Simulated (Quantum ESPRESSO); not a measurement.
# Strain and the band edges of LiHF2

What does a small strain do to the gap and valleys of LiHF2? The cell was relaxed beforehand at this level; its volume lies 4.0 % under that of the starting entry.

Program: Quantum ESPRESSO 7.5. Level of theory: DFT LDA, scalar-relativistic, plane waves, GBRV ultrasoft pseudopotentials. Results are calculated unless marked as measured.

Most raw output is cut from this account.

## Step 1: Starting point

The structure is trigonal, space group R-3m (No. 166). Conventional cell: a = 2.883 Å, b = 2.883 Å, c = 13.018 Å, α = 90.00°, β = 90.00°, γ = 120.00°. Nearest to Li lie 6 F at 1.96 Å. Nearest to H lie 2 F at 1.14 Å. Nearest to F lie 1 H at 1.14 Å and 3 Li at 1.96 Å. Farther neighbours and most contacts between anions are not listed.

## Step 2: Ground state

The self-consistent density of the unstrained cell, on which its band runs build.

scf.in reads:

```
&CONTROL
  calculation = 'scf'
  prefix      = 'x'
  outdir      = './tmp'
  pseudo_dir  = './pseudo'
  tprnfor     = .true.
  tstress     = .true.
/
&SYSTEM
  ibrav       = 0
  nat         = 4
  ntyp        = 3
  ecutwfc     = 45.0
  ecutrho     = 270.0
  occupations = 'fixed'
  nbnd        = 11
/
&ELECTRONS
  conv_thr         = 1.0d-12
  mixing_beta      = 0.7
  electron_maxstep = 100
/
ATOMIC_SPECIES
 Li      6.9400  Li.upf
 H       1.0080  H.upf
 F      18.9984  F.upf
CELL_PARAMETERS angstrom
     1.441544658    0.832276197    4.339390717
    -1.441544658    0.832276197    4.339390717
     0.000000000   -1.664552393    4.339390717
ATOMIC_POSITIONS crystal
 Li     0.000000000   0.000000000   0.000000000
 H      0.500000000   0.500000000   0.500000000
 F      0.412503958   0.412503958   0.412503958
 F      0.587496042   0.587496042   0.587496042
K_POINTS automatic
 9 9 9 0 0 0
```

Started as:

```sh
> OMP_NUM_THREADS=1 mpirun -n 4 pw.x -nk 4 -in scf.in > scf.out
```

Run time: 11 s. Hardware: 4 MPI ranks of Arm Neoverse V1, shared host; peak memory 0.08 GiB.

This step gave:

```
free energy                  : -1536.6603 eV
energy per atom              : -384.1651 eV
volume per atom              : 7.809 Å³
pressure                     : -0.01167 GPa
gap on the ground-state mesh : 8.202 eV
```

At this level the gap is 8.20 eV on the k-mesh of the self-consistent run, which can miss the band edges.

## Step 3: Effective masses

Central differences along 13 directions give the curvature at each extremum. Two step lengths are used, which the caption names.

bands.in reads:

```
&CONTROL
  verbosity = 'high'
  calculation = 'bands'
  prefix      = 'x'
  outdir      = './tmp'
  pseudo_dir  = './pseudo'
/
&SYSTEM
  nbnd = 19
  ibrav       = 0
  nat         = 4
  ntyp        = 3
  ecutwfc     = 45.0
  ecutrho     = 270.0
  occupations = 'fixed'
/
&ELECTRONS
  diago_full_acc = .true.
  diago_thr_init = 1.0d-9
  conv_thr         = 1.0d-12
  mixing_beta      = 0.7
  electron_maxstep = 100
/
ATOMIC_SPECIES
 Li      6.9400  Li.upf
 H       1.0080  H.upf
 F      18.9984  F.upf
CELL_PARAMETERS angstrom
     1.441544658    0.832276197    4.339390717
    -1.441544658    0.832276197    4.339390717
     0.000000000   -1.664552393    4.339390717
ATOMIC_POSITIONS crystal
 Li     0.000000000   0.000000000   0.000000000
 H      0.500000000   0.500000000   0.500000000
 F      0.412503958   0.412503958   0.412503958
 F      0.587496042   0.587496042   0.587496042
K_POINTS crystal
 159
   0.000000000  0.000000000  0.000000000 1
   0.001835432 -0.001835432  0.000000000 1
   0.001059687  0.001059687 -0.002119374 1
   0.005525084  0.005525084  0.005525084 1
   0.002047158 -0.000548534 -0.001498624 1
   0.000548534 -0.002047158  0.001498624 1
   0.005204670  0.002608978  0.003906824 1
  -0.002608978 -0.005204670 -0.003906824 1
      [... 151 more points cut here ...]
```

Started as:

```sh
> OMP_NUM_THREADS=1 mpirun -n 4 pw.x -nk 4 -in bands.in > bands.out
```

Wall time 16 s (4 MPI ranks); peak memory 0.08 GiB.

This step gave:

* gap: 8.198 eV
* least direct gap at the extrema: 8.419 eV

Principal masses from central differences at 0.008 and 0.03 1/Å; none where several bands meet, where no mass tensor could be fitted or where the gap at the point is too small for a parabola; 0.04 and 0.08 1/Å away from Γ, extrapolated to zero step, since the plane-wave count jumps with k. Band extrema:

```tsv
band	point	k1	k2	k3	valleys in the zone	degeneracy	E - E_VBM (eV)	direct gap there (eV)	m1 (m_e)	m2 (m_e)	m3 (m_e)	DOS mass of one valley (m_e)	conductivity mass (m_e)	non-parabolicity (1/eV)
conduction	Γ	0	0	0	1	1	8.198	8.419	0.749	0.749	0.795	0.764	0.764	-
valence	(0.38,0.44,0.44)	0.3784	0.4434	0.4434	6	1	0	9.168	1.86	3.73	32.8	6.1	3.58	-
valence	T	-0.5	-0.5	0.5	1	2	-0.0013	9.071	-	-	-	-	-	-
```

The refined gap is 8.198 eV, 4 meV under the value on the ground-state mesh, which misses an extremum.

## Step 4: Ground state of the strained cell: uniform, +1 %

Uniform scaling of the cell gives the volume potentials and the stiffness against it.

The cell differs from the one that the last finished run ended in (a 4.648 → 4.694 Å, b 4.648 → 4.694 Å, c 4.648 → 4.694 Å).

relax.in reads:

```
&CONTROL
  calculation   = 'relax'
  prefix        = 'x'
  outdir        = './tmp'
  pseudo_dir    = './pseudo'
  tprnfor       = .true.
  tstress       = .true.
  forc_conv_thr = 1.5d-04
  etot_conv_thr = 1.0d-06
  nstep         = 40
/
&SYSTEM
  ibrav       = 0
  nat         = 4
  ntyp        = 3
  ecutwfc     = 45.0
  ecutrho     = 270.0
  occupations = 'fixed'
  nbnd        = 11
/
&ELECTRONS
  conv_thr         = 1.0d-10
  mixing_beta      = 0.7
  electron_maxstep = 100
/
&IONS
/
ATOMIC_SPECIES
 Li      6.9400  Li.upf
 H       1.0080  H.upf
 F      18.9984  F.upf
CELL_PARAMETERS angstrom
     1.455960105    0.840598959    4.382784624
    -1.455960105    0.840598959    4.382784624
     0.000000000   -1.681197917    4.382784624
ATOMIC_POSITIONS crystal
 Li     0.000000000   0.000000000   0.000000000
 H      0.500000000   0.500000000   0.500000000
 F      0.412503958   0.412503958   0.412503958
 F      0.587496042   0.587496042   0.587496042
K_POINTS automatic
 6 6 6 0 0 0
```

Started as:

```sh
> OMP_NUM_THREADS=1 mpirun -n 4 pw.x -nk 4 -in relax.in > relax.out
```

Elapsed: 10 s, on 4 MPI ranks; peak memory 0.18 GiB; 41 s of CPU time.

The steps of the relaxation:

```tsv
step	energy less that of the first step (eV)	largest force (eV/Å)
1	0.0000	0.1998
2	-0.0011	0.0725
3	-0.0013	0.0010
4	-0.0013	0.0004
```

The relaxation ends 0.3 meV an atom lower, with a largest force of 3.6e-4 eV/Å.

## Step 5: Strained cell: uniform, +1 %

The levels at the band extrema in this cell.

bands.in reads:

```
&CONTROL
  verbosity = 'high'
  calculation   = 'bands'
  prefix        = 'x'
  outdir        = './tmp'
  pseudo_dir    = './pseudo'
/
&SYSTEM
  nbnd = 16
  ibrav       = 0
  nat         = 4
  ntyp        = 3
  ecutwfc     = 45.0
  ecutrho     = 270.0
  occupations = 'fixed'
/
&ELECTRONS
  diago_full_acc = .true.
  diago_thr_init = 1.0d-9
  conv_thr         = 1.0d-10
  mixing_beta      = 0.7
  electron_maxstep = 100
/
ATOMIC_SPECIES
 Li      6.9400  Li.upf
 H       1.0080  H.upf
 F      18.9984  F.upf
CELL_PARAMETERS angstrom
     1.455960105    0.840598959    4.382784624
    -1.455960105    0.840598959    4.382784624
     0.000000000   -1.681197917    4.382784624
ATOMIC_POSITIONS crystal
 Li     0.000000000   0.000000000   0.000000000
 H      0.500000000   0.500000000   0.500000000
 F      0.412993308   0.412993308   0.412993308
 F      0.587006692   0.587006692   0.587006692
K_POINTS crystal
 4
   0.000000000  0.000000000  0.000000000 1
  -0.378365678 -0.443363449 -0.443363449 1
  -0.443363449 -0.378365678 -0.443363449 1
  -0.443363449 -0.443363449 -0.378365678 1
```

Started as:

```sh
> OMP_NUM_THREADS=1 mpirun -n 4 pw.x -nk 4 -in bands.in > bands.out
```

Run time: 1.1 s. Hardware: 4 MPI ranks; peak memory 0.18 GiB; 4.2 s of CPU time.

From the highest filled level of the list; bands 1 to 9 are filled. Levels at the listed points:

```tsv
k1	k2	k3	band 7 (eV)	band 8 (eV)	band 9 (eV)	band 10 (eV)	band 11 (eV)	band 12 (eV)
0	0	0	-0.3291	-0.2045	-0.2045	8.055	12.8	16.81
-0.3784	-0.4434	-0.4434	-0.6142	-0.0853	0	9.059	12.39	15.78
-0.4434	-0.3784	-0.4434	-0.6142	-0.0853	0	9.059	12.39	15.78
-0.4434	-0.4434	-0.3784	-0.6142	-0.0853	0	9.059	12.39	15.78
```

## Step 6: Ground state of the strained cell: uniform, -1 %

The same strain reversed: the difference of the two runs gives the linear term.

The cell differs from the one that the last finished run ended in (a 4.694 → 4.601 Å, b 4.694 → 4.601 Å, c 4.694 → 4.601 Å).

Edit relax.in of step 4 so:

```diff
@@ -32,5 +32,5 @@
 CELL_PARAMETERS angstrom
-     1.455960105    0.840598959    4.382784624
-    -1.455960105    0.840598959    4.382784624
-     0.000000000   -1.681197917    4.382784624
+     1.427129212    0.823953435    4.295996810
+    -1.427129212    0.823953435    4.295996810
+     0.000000000   -1.647906869    4.295996810
 ATOMIC_POSITIONS crystal
```

Started as:

```sh
> OMP_NUM_THREADS=1 mpirun -n 4 pw.x -nk 4 -in relax.in > relax.out
```

Run time: 9.7 s. Hardware: 4 MPI ranks; peak memory 0.18 GiB.

Relaxation path:

```tsv
step	energy less that of the first step (eV)	largest force (eV/Å)
1	0.0000	0.2136
2	-0.0012	0.0584
3	-0.0013	0.0007
4	-0.0013	0.0002
```

The relaxed structure:

```cif
data_structure
_symmetry_space_group_name_H-M 'P 1'
_symmetry_Int_Tables_number 1
_cell_length_a 4.6012
_cell_length_b 4.6012
_cell_length_c 4.6012
_cell_angle_alpha 36.138
_cell_angle_beta 36.138
_cell_angle_gamma 36.138
_cell_volume 30.31
loop_
_atom_site_label
_atom_site_type_symbol
_atom_site_fract_x
_atom_site_fract_y
_atom_site_fract_z
_atom_site_occupancy
Li1 Li 0.00000 0.00000 0.00000 1
H2 H 0.50000 0.50000 0.50000 1
F3 F 0.41203 0.41203 0.41203 1
F4 F 0.58797 0.58797 0.58797 1
```

The relaxation ends 0.3 meV an atom lower, with a largest force of 1.8e-4 eV/Å.

## Step 7: Strained cell: uniform, -1 %

Edit bands.in of step 5 so:

```diff
@@ -28,5 +28,5 @@
 CELL_PARAMETERS angstrom
-     1.455960105    0.840598959    4.382784624
-    -1.455960105    0.840598959    4.382784624
-     0.000000000   -1.681197917    4.382784624
+     1.427129212    0.823953435    4.295996810
+    -1.427129212    0.823953435    4.295996810
+     0.000000000   -1.647906869    4.295996810
 ATOMIC_POSITIONS crystal
@@ -34,4 +34,4 @@
  H      0.500000000   0.500000000   0.500000000
- F      0.412993308   0.412993308   0.412993308
- F      0.587006692   0.587006692   0.587006692
+ F      0.412033221   0.412033221   0.412033221
+ F      0.587966779   0.587966779   0.587966779
 K_POINTS crystal
```

Started as:

```sh
> OMP_NUM_THREADS=1 mpirun -n 4 pw.x -nk 4 -in bands.in > bands.out
```

It took 1.1 s on 4 MPI ranks; peak memory 0.18 GiB; 4.2 s of CPU time.

From the highest filled level of the list; bands 1 to 9 are filled. Levels at the listed points:

```tsv
k1	k2	k3	band 7 (eV)	band 8 (eV)	band 9 (eV)	band 10 (eV)	band 11 (eV)	band 12 (eV)
0	0	0	-0.298	-0.2377	-0.2377	8.346	13.12	17.57
-0.3784	-0.4434	-0.4434	-0.6586	-0.0931	0	9.281	13.03	16.06
-0.4434	-0.3784	-0.4434	-0.6586	-0.0931	0	9.281	13.03	16.06
-0.4434	-0.4434	-0.3784	-0.6586	-0.0931	0	9.281	13.03	16.06
```

## Step 8: Ground state of the strained cell: along x, +1 %

A stretch along x gives the potentials and stresses for that axis.

The cell differs from the one that the last finished run ended in (a 4.601 → 4.652 Å, b 4.601 → 4.652 Å, c 4.601 → 4.648 Å, γ 36.1 → 36.5°).

Edit relax.in of step 6 so:

```diff
@@ -32,5 +32,5 @@
 CELL_PARAMETERS angstrom
-     1.427129212    0.823953435    4.295996810
-    -1.427129212    0.823953435    4.295996810
-     0.000000000   -1.647906869    4.295996810
+     1.455960105    0.832276197    4.339390717
+    -1.455960105    0.832276197    4.339390717
+     0.000000000   -1.664552393    4.339390717
 ATOMIC_POSITIONS crystal
```

Started as:

```sh
> OMP_NUM_THREADS=1 mpirun -n 4 pw.x -nk 4 -in relax.in > relax.out
```

Elapsed: 15 s, on 4 MPI ranks; peak memory 0.18 GiB; 59 s of CPU time.

No atom moved by 0.005 Å in the relaxation.

## Step 9: Strained cell: along x, +1 %

Edit bands.in of step 7 so:

```diff
@@ -28,5 +28,5 @@
 CELL_PARAMETERS angstrom
-     1.427129212    0.823953435    4.295996810
-    -1.427129212    0.823953435    4.295996810
-     0.000000000   -1.647906869    4.295996810
+     1.455960105    0.832276197    4.339390717
+    -1.455960105    0.832276197    4.339390717
+     0.000000000   -1.664552393    4.339390717
 ATOMIC_POSITIONS crystal
@@ -34,4 +34,4 @@
  H      0.500000000   0.500000000   0.500000000
- F      0.412033221   0.412033221   0.412033221
- F      0.587966779   0.587966779   0.587966779
+ F      0.412472233   0.412472233   0.412402806
+ F      0.587527767   0.587527767   0.587597194
 K_POINTS crystal
```

Started as:

```sh
> OMP_NUM_THREADS=1 mpirun -n 4 pw.x -nk 4 -in bands.in > bands.out
```

Run time: 1.1 s. Hardware: 4 MPI ranks; peak memory 0.18 GiB.

From the highest filled level of the list; bands 1 to 9 are filled. Levels at the listed points:

```tsv
k1	k2	k3	band 7 (eV)	band 8 (eV)	band 9 (eV)	band 10 (eV)	band 11 (eV)	band 12 (eV)
0	0	0	-0.301	-0.2403	-0.2165	8.149	12.91	17.14
-0.3784	-0.4434	-0.4434	-0.6356	-0.0995	0	9.12	12.63	15.89
-0.4434	-0.3784	-0.4434	-0.6356	-0.0995	0	9.12	12.63	15.89
-0.4434	-0.4434	-0.3784	-0.6589	-0.0831	-0.0167	9.122	12.62	15.89
```

## Step 10: Ground state of the strained cell: along x, -1 %

The cell differs from the one that the last finished run ended in (γ 36.5 → 35.8°; other edges change by under 0.2 %).

Edit relax.in of step 8 so:

```diff
@@ -32,4 +32,4 @@
 CELL_PARAMETERS angstrom
-     1.455960105    0.832276197    4.339390717
-    -1.455960105    0.832276197    4.339390717
+     1.427129212    0.832276197    4.339390717
+    -1.427129212    0.832276197    4.339390717
      0.000000000   -1.664552393    4.339390717
```

Started as:

```sh
> OMP_NUM_THREADS=1 mpirun -n 4 pw.x -nk 4 -in relax.in > relax.out
```

It took 15 s on 4 MPI ranks; peak memory 0.18 GiB.

No atom moved by 0.005 Å in the relaxation.

## Step 11: Strained cell: along x, -1 %

Edit bands.in of step 9 so:

```diff
@@ -28,4 +28,4 @@
 CELL_PARAMETERS angstrom
-     1.455960105    0.832276197    4.339390717
-    -1.455960105    0.832276197    4.339390717
+     1.427129212    0.832276197    4.339390717
+    -1.427129212    0.832276197    4.339390717
      0.000000000   -1.664552393    4.339390717
@@ -34,4 +34,4 @@
  H      0.500000000   0.500000000   0.500000000
- F      0.412472233   0.412472233   0.412402806
- F      0.587527767   0.587527767   0.587597194
+ F      0.412528585   0.412528585   0.412624502
+ F      0.587471415   0.587471415   0.587375498
 K_POINTS crystal
```

Started as:

```sh
> OMP_NUM_THREADS=1 mpirun -n 4 pw.x -nk 4 -in bands.in > bands.out
```

It took 1.1 s on 4 MPI ranks; peak memory 0.18 GiB; 4.2 s of CPU time.

From the highest filled level of the list; bands 1 to 9 are filled. Levels at the listed points:

```tsv
k1	k2	k3	band 7 (eV)	band 8 (eV)	band 9 (eV)	band 10 (eV)	band 11 (eV)	band 12 (eV)
0	0	0	-0.3423	-0.2438	-0.2177	8.23	13	17.22
-0.3784	-0.4434	-0.4434	-0.6491	-0.0978	-0.0169	9.198	12.77	15.92
-0.4434	-0.3784	-0.4434	-0.6491	-0.0978	-0.0169	9.198	12.77	15.92
-0.4434	-0.4434	-0.3784	-0.6287	-0.1143	0	9.196	12.77	15.92
```

## Step 12: Ground state of the strained cell: along z, +1 %

A stretch along z gives the potentials and stresses for that axis.

The cell differs from the one that the last finished run ended in (a 4.643 → 4.688 Å, b 4.643 → 4.688 Å, c 4.648 → 4.688 Å, α 36.1 → 35.8°, β 36.1 → 35.8°).

Edit relax.in of step 10 so:

```diff
@@ -32,5 +32,5 @@
 CELL_PARAMETERS angstrom
-     1.427129212    0.832276197    4.339390717
-    -1.427129212    0.832276197    4.339390717
-     0.000000000   -1.664552393    4.339390717
+     1.441544658    0.832276197    4.382784624
+    -1.441544658    0.832276197    4.382784624
+     0.000000000   -1.664552393    4.382784624
 ATOMIC_POSITIONS crystal
```

Started as:

```sh
> OMP_NUM_THREADS=1 mpirun -n 4 pw.x -nk 4 -in relax.in > relax.out
```

Wall time 10 s (4 MPI ranks); peak memory 0.18 GiB; 42 s of CPU time.

## Step 13: Strained cell: along z, +1 %

Edit bands.in of step 11 so:

```diff
@@ -28,5 +28,5 @@
 CELL_PARAMETERS angstrom
-     1.427129212    0.832276197    4.339390717
-    -1.427129212    0.832276197    4.339390717
-     0.000000000   -1.664552393    4.339390717
+     1.441544658    0.832276197    4.382784624
+    -1.441544658    0.832276197    4.382784624
+     0.000000000   -1.664552393    4.382784624
 ATOMIC_POSITIONS crystal
@@ -34,4 +34,4 @@
  H      0.500000000   0.500000000   0.500000000
- F      0.412528585   0.412528585   0.412624502
- F      0.587471415   0.587471415   0.587375498
+ F      0.413091582   0.413091582   0.413091582
+ F      0.586908418   0.586908418   0.586908418
 K_POINTS crystal
```

Started as:

```sh
> OMP_NUM_THREADS=1 mpirun -n 4 pw.x -nk 4 -in bands.in > bands.out
```

Elapsed: 1.1 s, on 4 MPI ranks; peak memory 0.18 GiB; 4.2 s of CPU time.

From the highest filled level of the list; bands 1 to 9 are filled. Levels at the listed points:

```tsv
k1	k2	k3	band 7 (eV)	band 8 (eV)	band 9 (eV)	band 10 (eV)	band 11 (eV)	band 12 (eV)
0	0	0	-0.3653	-0.2013	-0.2013	8.139	12.89	16.9
-0.3784	-0.4434	-0.4434	-0.6082	-0.0884	0	9.139	12.53	15.82
-0.4434	-0.3784	-0.4434	-0.6082	-0.0884	0	9.139	12.53	15.82
-0.4434	-0.4434	-0.3784	-0.6082	-0.0884	0	9.139	12.53	15.82
```

(Continued in part 2 of 2.)

[Launcher and loader lines and one remark on files are left out of these logs.]

[Logs are printed without paths, hosts, clocks, repeated set-up lines and the standing remarks that a program may print on its own settings, such as how far it seeks lower states.]

[Hosts, paths, dates, database ids (printed as entryN), source tags and the programs' standing remarks are cut or masked in the printed files.]
